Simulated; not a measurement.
# Mg2+ TFSI- in ethylene carbonate at 400 K (121 atoms): a short ab initio trajectory

Aim: follow Mg2+ TFSI- in ethylene carbonate at 400 K (121 atoms) for a short time with forces from DFT, then look at structure and electrons in the last frame.

Program: an electronic-structure code. Level of theory: Kohn-Sham DFT, PBE+D3(BJ), PAW (set soft_2), plane waves. Results are calculated unless marked as measured.

**1. Starting point**

The cell holds 121 atoms: 2 N, 4 S, 35 O, 31 C, 12 F, 36 H and 1 Mg. Cell: a = 11.328 Å, b = 11.328 Å, c = 11.328 Å, α = 90.0°, β = 90.0°, γ = 90.0°. 9 ethylene carbonate, 1 Mg2+, 2 TFSI- placed at random, at 1.57 g/cm³; overlaps pushed apart, then 10 ps at 550 K with divalent ions of Li, Roberts, Chakravorty and Merz (J. Chem. Theory Comput. 9, 2733 (2013)); MMFF94 bonds, angles, torsions, charges and radii (Halgren, J. Comput. Chem. 17, 490 (1996)) in harmonic and 12-6 forms; charges of ions scaled by 0.8. Snapshot after 30 ps at 400 K and fixed volume.

Before any run, some limits are plain. The network of contacts between molecules at the start is that of the classical potential that made the cell, and needn't be the one that DFT or experiment would give. The density was typed from a rule of thumb and may lie off the real one at this temperature. Only the Γ point is sampled, in a cell whose shortest periodic width is 11 Å.

**2. Dynamics at 400 K**

A Langevin thermostat couples each atom to a heat bath, at the price of damped dynamics. The time step is 0.5 fs, short enough for the stretching of bonds to hydrogen.

input.yaml reads:

```yaml
crystal:
  lattice:
    - [11.32832, 0.0, 0.0]
    - [0.0, 11.32832, 0.0]
    - [0.0, 0.0, 11.32832]
  atoms:
    - { symbol: "N", position: [0.26212, 0.10548, 0.68438] }
    - { symbol: S, position: [0.38684, 0.09842, 0.6221] }
    - { symbol: O, position: [0.48225, 0.03356, 0.68116] }
    - { symbol: O, position: [0.37021, 0.06868, 0.49934] }
    - { symbol: C, position: [0.42971, 0.25692, 0.63206] }
    - { symbol: F, position: [0.34026, 0.33832, 0.6181] }
    - { symbol: F, position: [0.49687, 0.28978, 0.53654] }
    - { symbol: F, position: [0.48362, 0.29115, 0.73479] }
    - { symbol: S, position: [0.27906, 0.14291, 0.81886] }
    - { symbol: O, position: [0.24317, 0.26492, 0.82921] }
    - { symbol: O, position: [0.38718, 0.10613, 0.87335] }
    - { symbol: C, position: [0.15977, 0.04528, 0.88298] }
    - { symbol: F, position: [0.05747, 0.04796, 0.81741] }
    - { symbol: F, position: [0.1346, 0.08134, 0.99926] }
    - { symbol: F, position: [0.19346, 0.9346, 0.89114] }
    - { symbol: "N", position: [0.60529, 0.69455, 0.53592] }
    - { symbol: S, position: [0.68138, 0.58953, 0.47348] }
    - { symbol: O, position: [0.80347, 0.57199, 0.50452] }
    - { symbol: O, position: [0.61884, 0.4759, 0.46169] }
    - { symbol: C, position: [0.68894, 0.65431, 0.32408] }
    - { symbol: F, position: [0.73764, 0.58652, 0.23974] }
    - { symbol: F, position: [0.74443, 0.75894, 0.32644] }
    - { symbol: F, position: [0.58161, 0.68258, 0.27636] }
    - { symbol: S, position: [0.64042, 0.70898, 0.66995] }
    - { symbol: O, position: [0.57397, 0.79793, 0.73512] }
    - { symbol: O, position: [0.76143, 0.7403, 0.70049] }
    - { symbol: C, position: [0.59856, 0.56016, 0.72294] }
    - { symbol: F, position: [0.49583, 0.5202, 0.66716] }
    - { symbol: F, position: [0.57015, 0.56713, 0.83524] }
    - { symbol: F, position: [0.68082, 0.47665, 0.72334] }
    - { symbol: O, position: [0.64096, 0.12078, 0.85934] }
    - { symbol: C, position: [0.65663, 0.21941, 0.90922] }
    [... 83 atom lines left out ...]
    - { symbol: O, position: [0.37456, 0.6973, 0.9416] }
    - { symbol: H, position: [0.37682, 0.50538, 0.83982] }
    - { symbol: H, position: [0.21819, 0.48169, 0.85419] }
    - { symbol: H, position: [0.36523, 0.54903, 0.04452] }
    - { symbol: H, position: [0.22028, 0.62593, 0.0158] }
    - { symbol: Mg, position: [0.59268, 0.96614, 0.80735] }
kpoints:
  mp_grid: { grid: [1, 1, 1] }
hamiltonian:
  xc: pbe
  dispersion: d3bj
scf:
  occupations: { method: fixed }
output:
  forces: true
md:
  timestep: 0.5
  n_steps: 209
  ensemble: nvt_langevin
  temperature: 400
  initial_velocities: maxwell_boltzmann
  seed: 9534
```

Command:

```console
dft run input.yaml --threads 4 --pin off --max-ram 8192MiB --backend cpu --events-out ev --progress --plain --runs-dir out
```

Numbers of over 12 decimals in the logs are rounded to 6 here.

What it wrote:

```text
Warning: md: disabling space-group detection — thermal motion breaks the input geometry's symmetry, so no spatial operation reduces the k-mesh or symmetrises the density; time reversal is kept, so that k and −k are solved as one point where they differ and the mesh holds both, and exact exchange and, on two spinor components, a DFT+U term hold to it where the run has them: [...]
Engine: dft, aarch64-unknown-linux-gnu
Pseudopotentials: kind: paw
Pseudopotential: N, paw, valence charge 5, recommended cutoff 420 eV (normal), N.paw
Pseudopotential: S, paw, valence charge 6, recommended cutoff 420 eV (normal), S.paw
Pseudopotential: O, paw, valence charge 6, recommended cutoff 420 eV (normal), O.paw
Pseudopotential: C, paw, valence charge 4, recommended cutoff 420 eV (normal), C.paw
Pseudopotential: F, paw, valence charge 7, recommended cutoff 420 eV (normal), F.paw
Pseudopotential: H, paw, valence charge 1, recommended cutoff 420 eV (normal), H.paw
Pseudopotential: Mg, paw, valence charge 10, recommended cutoff 420 eV (normal), Mg.paw
[... 5 lines on functional and potentials left out ...]
Crystal: 121 atoms, lattice volume = 1453.773 Å³
Basis set: ecut = 420 eV, 28425 PW (Γ), exchange–correlation on 160×160×160 points (8 copies of the dense FFT grid, shifted against one another)
Bands: 370, of which v1, the nominal top of the filled ones, is band 249 counted from 1 (248 counted from 0)
Symmetry: 1 space group operations
k-points: 1
[... 15 lines on functional and potentials left out ...]
Initial density: superposition of atomic densities (neutral atoms: chi_scale 0, normalization atom), corrected by the library's trained network
Initial wavefunctions: pseudopotential atomic-orbital guess
Functional: x = pbe(κ = 0.804, μ = 0.219515), c = pbe(β = 0.066725)
SCF iter   1: F=—  HF=-44183.863563 eV  |F-HF|=—  |Δ(HF+E_count)|=         —  Δρ=6.79e-3  dr2=6.24e-1  ethr=1.77e-3  ⟨swp⟩=4.0  Hψ=1268  notcnv=0  defer=114
preconditioner: auto → Resta (q_TF=auto, 2.282 Å⁻¹)  ε∞=2.6  [insulator: Δε(μ)=4.287 eV  Ē_g=17.081 eV  n_scr=256 (ndim 8)  ℏωp=21.4 eV  f_vac=0.291  ε∞_Penn≈2.6]
SCF iter   2: F=—  HF=-44183.715273 eV  |F-HF|=—  |Δ(HF+E_count)|=   1.48e-1  Δρ=3.57e-3  dr2=1.50e-1  ethr=1.25e-4  ⟨swp⟩=2.0  Hψ=586  notcnv=0  defer=119
SCF iter   3: F=—  HF=-44183.701969 eV  |F-HF|=—  |Δ(HF+E_count)|=   1.33e-2  Δρ=1.68e-3  dr2=5.25e-2  ethr=3.00e-5  ⟨swp⟩=2.0  Hψ=466  notcnv=0  defer=73
automatic band count: iteration 3 solves 324 bands in place of 370: the levels show a gap, and the empty bands left out lie too high to hold charge; the band table lists the bands solved (type scf.n_extra_bands for more)
SCF iter   4: F=—  HF=-44183.691868 eV  |F-HF|=—  |Δ(HF+E_count)|=   1.01e-2  Δρ=5.67e-4  dr2=5.95e-3  ethr=1.05e-5  ⟨swp⟩=2.0  Hψ=500  notcnv=0  defer=73
SCF iter   5: F=—  HF=-44183.690731 eV  |F-HF|=—  |Δ(HF+E_count)|=   1.14e-3  Δρ=3.28e-4  dr2=1.60e-3  ethr=1.20e-6  ⟨swp⟩=2.0  Hψ=579  notcnv=0  defer=73
SCF iter   6: F=—  HF=-44183.690362 eV  |F-HF|=—  |Δ(HF+E_count)|=   3.69e-4  Δρ=9.77e-5  dr2=1.39e-4  ethr=3.20e-7  ⟨swp⟩=2.0  Hψ=483  notcnv=0  defer=72
SCF iter   7: F=—  HF=-44183.690348 eV  |F-HF|=—  |Δ(HF+E_count)|=   1.41e-5  Δρ=4.36e-5  dr2=2.49e-5  ethr=2.80e-8  ⟨swp⟩=2.0  Hψ=486  notcnv=0  defer=70
SCF iter   8: F=—  HF=-44183.688255 eV  |F-HF|=—  |Δ(HF+E_count)|=   2.09e-3  Δρ=1.93e-5  dr2=4.91e-6  ethr=5.00e-9  ⟨swp⟩=2.0  Hψ=486  notcnv=0  defer=69
SCF iter   9: F=—  HF=-44183.688254 eV  |F-HF|=—  |Δ(HF+E_count)|=   3.43e-7  Δρ=5.65e-6  dr2=5.04e-7  ethr=9.85e-10  ⟨swp⟩=2.0  Hψ=476  notcnv=0  defer=69
SCF iter  10: F=—  HF=-44183.688254 eV  |F-HF|=—  |Δ(HF+E_count)|=   1.93e-8  Δρ=3.54e-6  dr2=1.68e-7  ethr=2.01e-11  ⟨swp⟩=5.0  Hψ=1071  notcnv=0
SCF iter  11: F=-44183.688254 eV  HF=-44183.688254 eV  |F-HF|=2.04e-9  |Δ(HF+E_count)|=   2.66e-8  Δρ=9.51e-7  dr2=1.38e-8  ethr=2.01e-11  ⟨swp⟩=4.0  Hψ=1037  notcnv=0
SCF 1 converged in 11 iterations: F = -44183.688254 eV  dr2 = 1.38e-8
  greatest PAW one-centre occupation: 1.000 electrons in one spin orbital (limit 2), on the Mg atom at site 120 (counted from 0), in its partial waves of l = 0
md step     0: t =     0.00 fs  T =   396.7 K  F+E_penalty+E_count = -44183.68825443 eV  E_kin = 6.204480 eV  (11 SCF iters)
[... from here on, the SCF cycles and remarks between the steps are left out ...]
md step     1: t =     0.50 fs  T =   401.1 K  F+E_penalty+E_count = -44183.75756602 eV  E_kin = 6.273101 eV  (9 SCF iters)
md step     2: t =     1.00 fs  T =   396.6 K  F+E_penalty+E_count = -44183.81836125 eV  E_kin = 6.202777 eV  (9 SCF iters)
md step     3: t =     1.50 fs  T =   398.6 K  F+E_penalty+E_count = -44183.86552257 eV  E_kin = 6.233545 eV  (9 SCF iters)
md step     4: t =     2.00 fs  T =   401.1 K  F+E_penalty+E_count = -44183.90753749 eV  E_kin = 6.273389 eV  (9 SCF iters)
md step     5: t =     2.50 fs  T =   412.0 K  F+E_penalty+E_count = -44183.94859686 eV  E_kin = 6.443135 eV  (6 SCF iters)
md step     6: t =     3.00 fs  T =   417.8 K  F+E_penalty+E_count = -44183.99003599 eV  E_kin = 6.534363 eV  (6 SCF iters)
md step     7: t =     3.50 fs  T =   422.7 K  F+E_penalty+E_count = -44184.04905584 eV  E_kin = 6.611337 eV  (5 SCF iters)
md step     8: t =     4.00 fs  T =   429.3 K  F+E_penalty+E_count = -44184.14860361 eV  E_kin = 6.713676 eV  (6 SCF iters)
md step     9: t =     4.50 fs  T =   436.7 K  F+E_penalty+E_count = -44184.28786463 eV  E_kin = 6.830432 eV  (6 SCF iters)
md step    10: t =     5.00 fs  T =   442.1 K  F+E_penalty+E_count = -44184.44858660 eV  E_kin = 6.914294 eV  (9 SCF iters)
md step    11: t =     5.50 fs  T =   447.7 K  F+E_penalty+E_count = -44184.62014176 eV  E_kin = 7.002174 eV  (5 SCF iters)
md step    12: t =     6.00 fs  T =   466.8 K  F+E_penalty+E_count = -44184.79052485 eV  E_kin = 7.300311 eV  (5 SCF iters)
md step    13: t =     6.50 fs  T =   470.6 K  F+E_penalty+E_count = -44184.95528452 eV  E_kin = 7.359800 eV  (6 SCF iters)
md step    14: t =     7.00 fs  T =   481.9 K  F+E_penalty+E_count = -44185.11064689 eV  E_kin = 7.537749 eV  (5 SCF iters)
md step    15: t =     7.50 fs  T =   485.8 K  F+E_penalty+E_count = -44185.23612820 eV  E_kin = 7.597710 eV  (5 SCF iters)
md step    16: t =     8.00 fs  T =   497.5 K  F+E_penalty+E_count = -44185.30898884 eV  E_kin = 7.781014 eV  (5 SCF iters)
md step    17: t =     8.50 fs  T =   498.2 K  F+E_penalty+E_count = -44185.31692665 eV  E_kin = 7.791959 eV  (5 SCF iters)
md step    18: t =     9.00 fs  T =   499.2 K  F+E_penalty+E_count = -44185.27498228 eV  E_kin = 7.807084 eV  (6 SCF iters)
md step    19: t =     9.50 fs  T =   494.7 K  F+E_penalty+E_count = -44185.21440297 eV  E_kin = 7.737767 eV  (6 SCF iters)
md step    20: t =    10.00 fs  T =   484.1 K  F+E_penalty+E_count = -44185.17294788 eV  E_kin = 7.571226 eV  (9 SCF iters)
md step    21: t =    10.50 fs  T =   484.7 K  F+E_penalty+E_count = -44185.17929679 eV  E_kin = 7.580247 eV  (6 SCF iters)
md step    22: t =    11.00 fs  T =   494.1 K  F+E_penalty+E_count = -44185.23587723 eV  E_kin = 7.727200 eV  (6 SCF iters)
md step    23: t =    11.50 fs  T =   496.8 K  F+E_penalty+E_count = -44185.31946233 eV  E_kin = 7.770172 eV  (5 SCF iters)
[...]
md step   202: t =   101.00 fs  T =   470.9 K  F+E_penalty+E_count = -44186.18348979 eV  E_kin = 7.365751 eV  (5 SCF iters)
md step   203: t =   101.50 fs  T =   462.9 K  F+E_penalty+E_count = -44186.09137746 eV  E_kin = 7.240656 eV  (6 SCF iters)
md step   204: t =   102.00 fs  T =   459.0 K  F+E_penalty+E_count = -44186.00258263 eV  E_kin = 7.179388 eV  (5 SCF iters)
md step   205: t =   102.50 fs  T =   446.4 K  F+E_penalty+E_count = -44185.94660443 eV  E_kin = 6.982133 eV  (6 SCF iters)
md step   206: t =   103.00 fs  T =   443.3 K  F+E_penalty+E_count = -44185.94567037 eV  E_kin = 6.933760 eV  (5 SCF iters)
md step   207: t =   103.50 fs  T =   450.5 K  F+E_penalty+E_count = -44186.00030512 eV  E_kin = 7.046003 eV  (5 SCF iters)
md step   208: t =   104.00 fs  T =   451.9 K  F+E_penalty+E_count = -44186.09874049 eV  E_kin = 7.067917 eV  (6 SCF iters)
md step   209: t =   104.50 fs  T =   453.3 K  F+E_penalty+E_count = -44186.20913439 eV  E_kin = 7.090593 eV  (9 SCF iters)
SCF converged after 9 iterations
Free energy (F): -44186.209134 eV
Harris-Foulkes:  -44186.209134 eV  (|F-HF|=1.81e-9)
Internal energy: -44186.209134 eV  (E = F + TS)
E sigma→0 (E₀):  -44186.209134 eV
Fermi energy:    0.039397 eV
--- Per-component energies (eV) ---
  E_band       = -4640.386492
  E_kinetic    = 12711.011956
  E_local      = -48992.890874  (includes V_loc(G=0)·N_el)
  E_nonlocal   = 3753.546999
  E_hartree    = 18768.955848
  E_xc         = -5854.168599
  E_vxc        = -7276.089372  (∫ρ·V_xc dr)
  E_paw        = -13992.941003  (= ΣΔE_a)
  E_vpaw       = -2373.939855  (= ΣTr[D̂ρ^β])
  E_aug_tail   = 0.062153  (compensation charges beyond the density's cutoff)
  E_ewald      = -10572.768643
  E_disp       = -7.016973  (pairwise vdW)
  E_smearing   = -0.000000  (= −TS)
  E_closure    = -0.000000  (closes the sum)
  Σ components = -44186.209134   (vs F -44186.209134, Δ=0.00e0)
--- Forces (eV/Å), atoms counted from 1 ---
  atom   1  N      0.52223608    -0.18637481    -1.26774888
  atom   2  S     -3.02763438     0.40736034     0.00225628
  atom   3  O      1.87682565    -0.52934982     0.69134867
  atom   4  O      0.36619668     0.76744409     0.58086789
  atom   5  C      2.96470878    -2.19710196     2.29988105
  atom   6  F     -2.21193192     1.31252249    -1.26192970
  atom   7  F     -0.02121662    -0.11530811    -0.66244029
  atom   8  F     -0.43701942    -0.06015302    -0.23106156
  atom   9  S     -2.65645708    -1.92913234    -1.48309010
  atom  10  O     -0.26424864     1.97512821     0.44196126
  atom  11  O      1.97279768    -0.15509152     1.12946330
  atom  12  C      1.44300684     0.82885454    -1.98291305
  atom  13  F     -0.07018208    -0.07983447     0.66268538
  atom  14  F     -0.69128962    -0.40646373     0.83294617
[...]
atom 120  H      0.42278191     0.76423120    -0.84104787
  atom 121  Mg     0.14591879    -1.71066013    -0.66854682
  max |Σ_I F_I| component: 1.44e-5 eV/Å
--- MD trajectory: 209 steps, t = 0.0 → 104.5 fs ---
  final state: T = 453.3 K   F+E_penalty+E_count = -44186.20913439 eV   E_kin = 7.090593 eV
```

Wall time 25 min (4 threads of Arm Neoverse V2, shared host); peak memory 1.8 GiB.

In the SCF lines HF is the Harris–Foulkes energy and dr2 the Hartree energy of the density residual, in eV; the loop may stop once dr2 is under the threshold and the program's other checks hold. Hψ counts applications of the Hamiltonian.

The program notes that it switched symmetry off.

Rows from the run:

| time (fs) | T (K) | potential (meV/atom) |
| --- | --- | --- |
| 0.0 | 397 | 0.0 |
| 7.0 | 482 | -11.8 |
| 14.0 | 494 | -12.4 |
| 21.0 | 441 | -6.5 |
| 28.0 | 487 | -12.4 |
| 35.0 | 530 | -15.2 |
| 42.0 | 499 | -12.7 |
| 49.0 | 472 | -11.6 |
| 55.5 | 479 | -15.3 |
| 62.5 | 479 | -19.7 |
| 69.5 | 418 | -14.1 |
| 76.5 | 447 | -20.9 |
| 83.5 | 458 | -20.6 |
| 90.5 | 411 | -11.9 |
| 97.5 | 474 | -18.6 |
| 104.5 | 453 | -20.8 |

Mean square displacement from the first frame to the last: N 0.30 Å², S 0.14 Å², O 0.15 Å², C 0.17 Å², F 0.26 Å², H 0.72 Å², Mg 0.011 Å².

Table of mean square displacement by time lag:

| time lag (fs) | C (Å²) | F (Å²) | H (Å²) | Mg (Å²) | N (Å²) | O (Å²) | S (Å²) |
| --- | --- | --- | --- | --- | --- | --- | --- |
| 0.5 | 2.4e-5 | 2.0e-5 | 2.5e-4 | 5.5e-6 | 2.0e-5 | 1.9e-5 | 1.1e-5 |
| 2.5 | 6.0e-4 | 5.0e-4 | 0.00590 | 1.3e-4 | 4.8e-4 | 4.8e-4 | 2.7e-4 |
| 4.5 | 0.00183 | 0.00160 | 0.0163 | 4.2e-4 | 0.00153 | 0.00152 | 8.4e-4 |
| 9.0 | 0.00610 | 0.00608 | 0.0406 | 0.00148 | 0.00553 | 0.00551 | 0.00306 |
| 11.0 | 0.00827 | 0.00885 | 0.0510 | 0.00208 | 0.00786 | 0.00779 | 0.00434 |
| 13.5 | 0.0110 | 0.0129 | 0.0645 | 0.00288 | 0.0111 | 0.0109 | 0.00611 |
| 15.5 | 0.0130 | 0.0165 | 0.0733 | 0.00351 | 0.0139 | 0.0135 | 0.00758 |
| 17.5 | 0.0148 | 0.0203 | 0.0784 | 0.00411 | 0.0168 | 0.0161 | 0.00907 |
| 22.0 | 0.0186 | 0.0298 | 0.0856 | 0.00528 | 0.0238 | 0.0220 | 0.0124 |
| 24.0 | 0.0203 | 0.0343 | 0.0936 | 0.00575 | 0.0272 | 0.0247 | 0.0138 |
| 26.5 | 0.0225 | 0.0401 | 0.108 | 0.00633 | 0.0315 | 0.0282 | 0.0156 |
| 28.5 | 0.0244 | 0.0448 | 0.121 | 0.00678 | 0.0352 | 0.0310 | 0.0171 |
| 30.5 | 0.0265 | 0.0497 | 0.135 | 0.00723 | 0.0391 | 0.0340 | 0.0186 |
| 35.0 | 0.0322 | 0.0611 | 0.172 | 0.00829 | 0.0486 | 0.0411 | 0.0222 |
| 37.0 | 0.0352 | 0.0664 | 0.191 | 0.00874 | 0.0532 | 0.0444 | 0.0239 |
| 39.5 | 0.0392 | 0.0733 | 0.213 | 0.00924 | 0.0591 | 0.0487 | 0.0261 |
| 41.5 | 0.0425 | 0.0789 | 0.228 | 0.00960 | 0.0639 | 0.0523 | 0.0279 |
| 43.5 | 0.0459 | 0.0847 | 0.244 | 0.00992 | 0.0689 | 0.0558 | 0.0298 |
| 48.0 | 0.0538 | 0.0983 | 0.287 | 0.0104 | 0.0810 | 0.0638 | 0.0340 |
| 50.0 | 0.0573 | 0.104 | 0.307 | 0.0105 | 0.0869 | 0.0673 | 0.0359 |
| 52.5 | 0.0618 | 0.112 | 0.330 | 0.0106 | 0.0945 | 0.0717 | 0.0382 |

The drift taken off is the plain mean over atoms, not the centre of mass, so with hydrogen in the cell the heavy atoms' values at short lags are too large.

Over the second half of 104 fs the temperature averages 451 K with swings of 26 K r.m.s. From first frame to last H has the largest mean square displacement, 0.72 Å² at the end; the farthest move is 1.74 Å. The run spans 0.10 ps, too short for its means to be equilibrium values.

**3. Structure statistics late in the run**

The g(r) is a mean over the second half.

Density 1.57 g/cm³, 12.01 Å³ an atom.

Mean of 15 frames. Pair distribution functions g(r), in bins of 0.2 Å:

| r (Å) | total | H-H | H-O | H-C | H-F | H-S | H-N |
| --- | --- | --- | --- | --- | --- | --- | --- |
| 1.00 | 1.27 | 0.00 | 0.00 | 8.35 | 0.00 | 0.00 | 0.00 |
| 1.20 | 1.68 | 0.00 | 0.00 | 7.15 | 0.00 | 0.00 | 0.00 |
| 1.40 | 2.12 | 0.00 | 0.00 | 0.00 | 0.00 | 0.00 | 0.00 |
| 1.60 | 0.51 | 0.49 | 0.00 | 0.00 | 0.00 | 0.00 | 0.00 |
| 1.80 | 0.44 | 4.24 | 0.00 | 0.00 | 0.00 | 0.00 | 0.00 |
| 2.00 | 0.65 | 0.72 | 2.58 | 0.23 | 0.27 | 0.00 | 0.00 |
| 2.20 | 1.69 | 0.93 | 1.59 | 3.33 | 0.85 | 0.00 | 0.00 |
| 2.40 | 0.83 | 1.96 | 0.46 | 0.31 | 0.82 | 0.00 | 0.00 |
| 2.60 | 0.59 | 1.10 | 0.67 | 0.25 | 0.80 | 0.00 | 0.07 |
| 2.80 | 0.71 | 1.04 | 0.68 | 0.82 | 0.73 | 0.00 | 0.72 |
| 3.00 | 1.04 | 1.71 | 1.14 | 1.53 | 1.15 | 0.00 | 0.86 |
| 3.20 | 0.98 | 0.93 | 1.35 | 1.15 | 0.93 | 0.51 | 0.22 |
| 3.40 | 0.84 | 0.64 | 0.83 | 0.82 | 0.73 | 1.15 | 0.37 |
| 3.60 | 0.93 | 0.91 | 0.89 | 0.98 | 0.81 | 0.60 | 1.28 |
| 3.80 | 0.91 | 0.91 | 0.90 | 0.90 | 1.10 | 0.82 | 0.78 |
| 4.00 | 0.94 | 0.86 | 1.11 | 1.01 | 0.94 | 1.05 | 0.39 |
| 4.20 | 1.01 | 0.79 | 1.41 | 0.96 | 1.01 | 0.73 | 0.88 |
| 4.40 | 0.94 | 0.91 | 0.84 | 0.92 | 0.83 | 1.19 | 1.40 |
| 4.60 | 1.00 | 1.09 | 0.82 | 1.01 | 1.17 | 1.34 | 1.05 |
| 4.80 | 0.99 | 0.77 | 1.03 | 0.90 | 1.21 | 1.26 | 0.85 |
| 5.00 | 1.12 | 1.08 | 1.05 | 1.05 | 1.31 | 1.77 | 1.10 |
| 5.20 | 1.08 | 1.00 | 0.95 | 0.97 | 1.10 | 1.18 | 0.62 |
| 5.40 | 1.04 | 0.99 | 0.99 | 0.97 | 1.06 | 1.42 | 1.17 |
| 5.60 | 1.06 | 0.93 | 0.97 | 1.10 | 1.11 | 0.95 | 1.33 |

(Part 1 of 2 ends here.)

[Logs are printed without paths, hosts, clocks, repeated set-up lines and the standing remarks that a program may print on its own settings, such as how far it seeks lower states.]

[Hosts, paths, dates, database ids (printed as entryN), source tags and the programs' standing remarks are cut or masked in the printed files.]

[The MMFF94 radii named for the starting cell were scaled by 0.96; in molecules described by MMFF94, hydrogen bound to N, O or S took a small fixed 12-6 site in their place.]
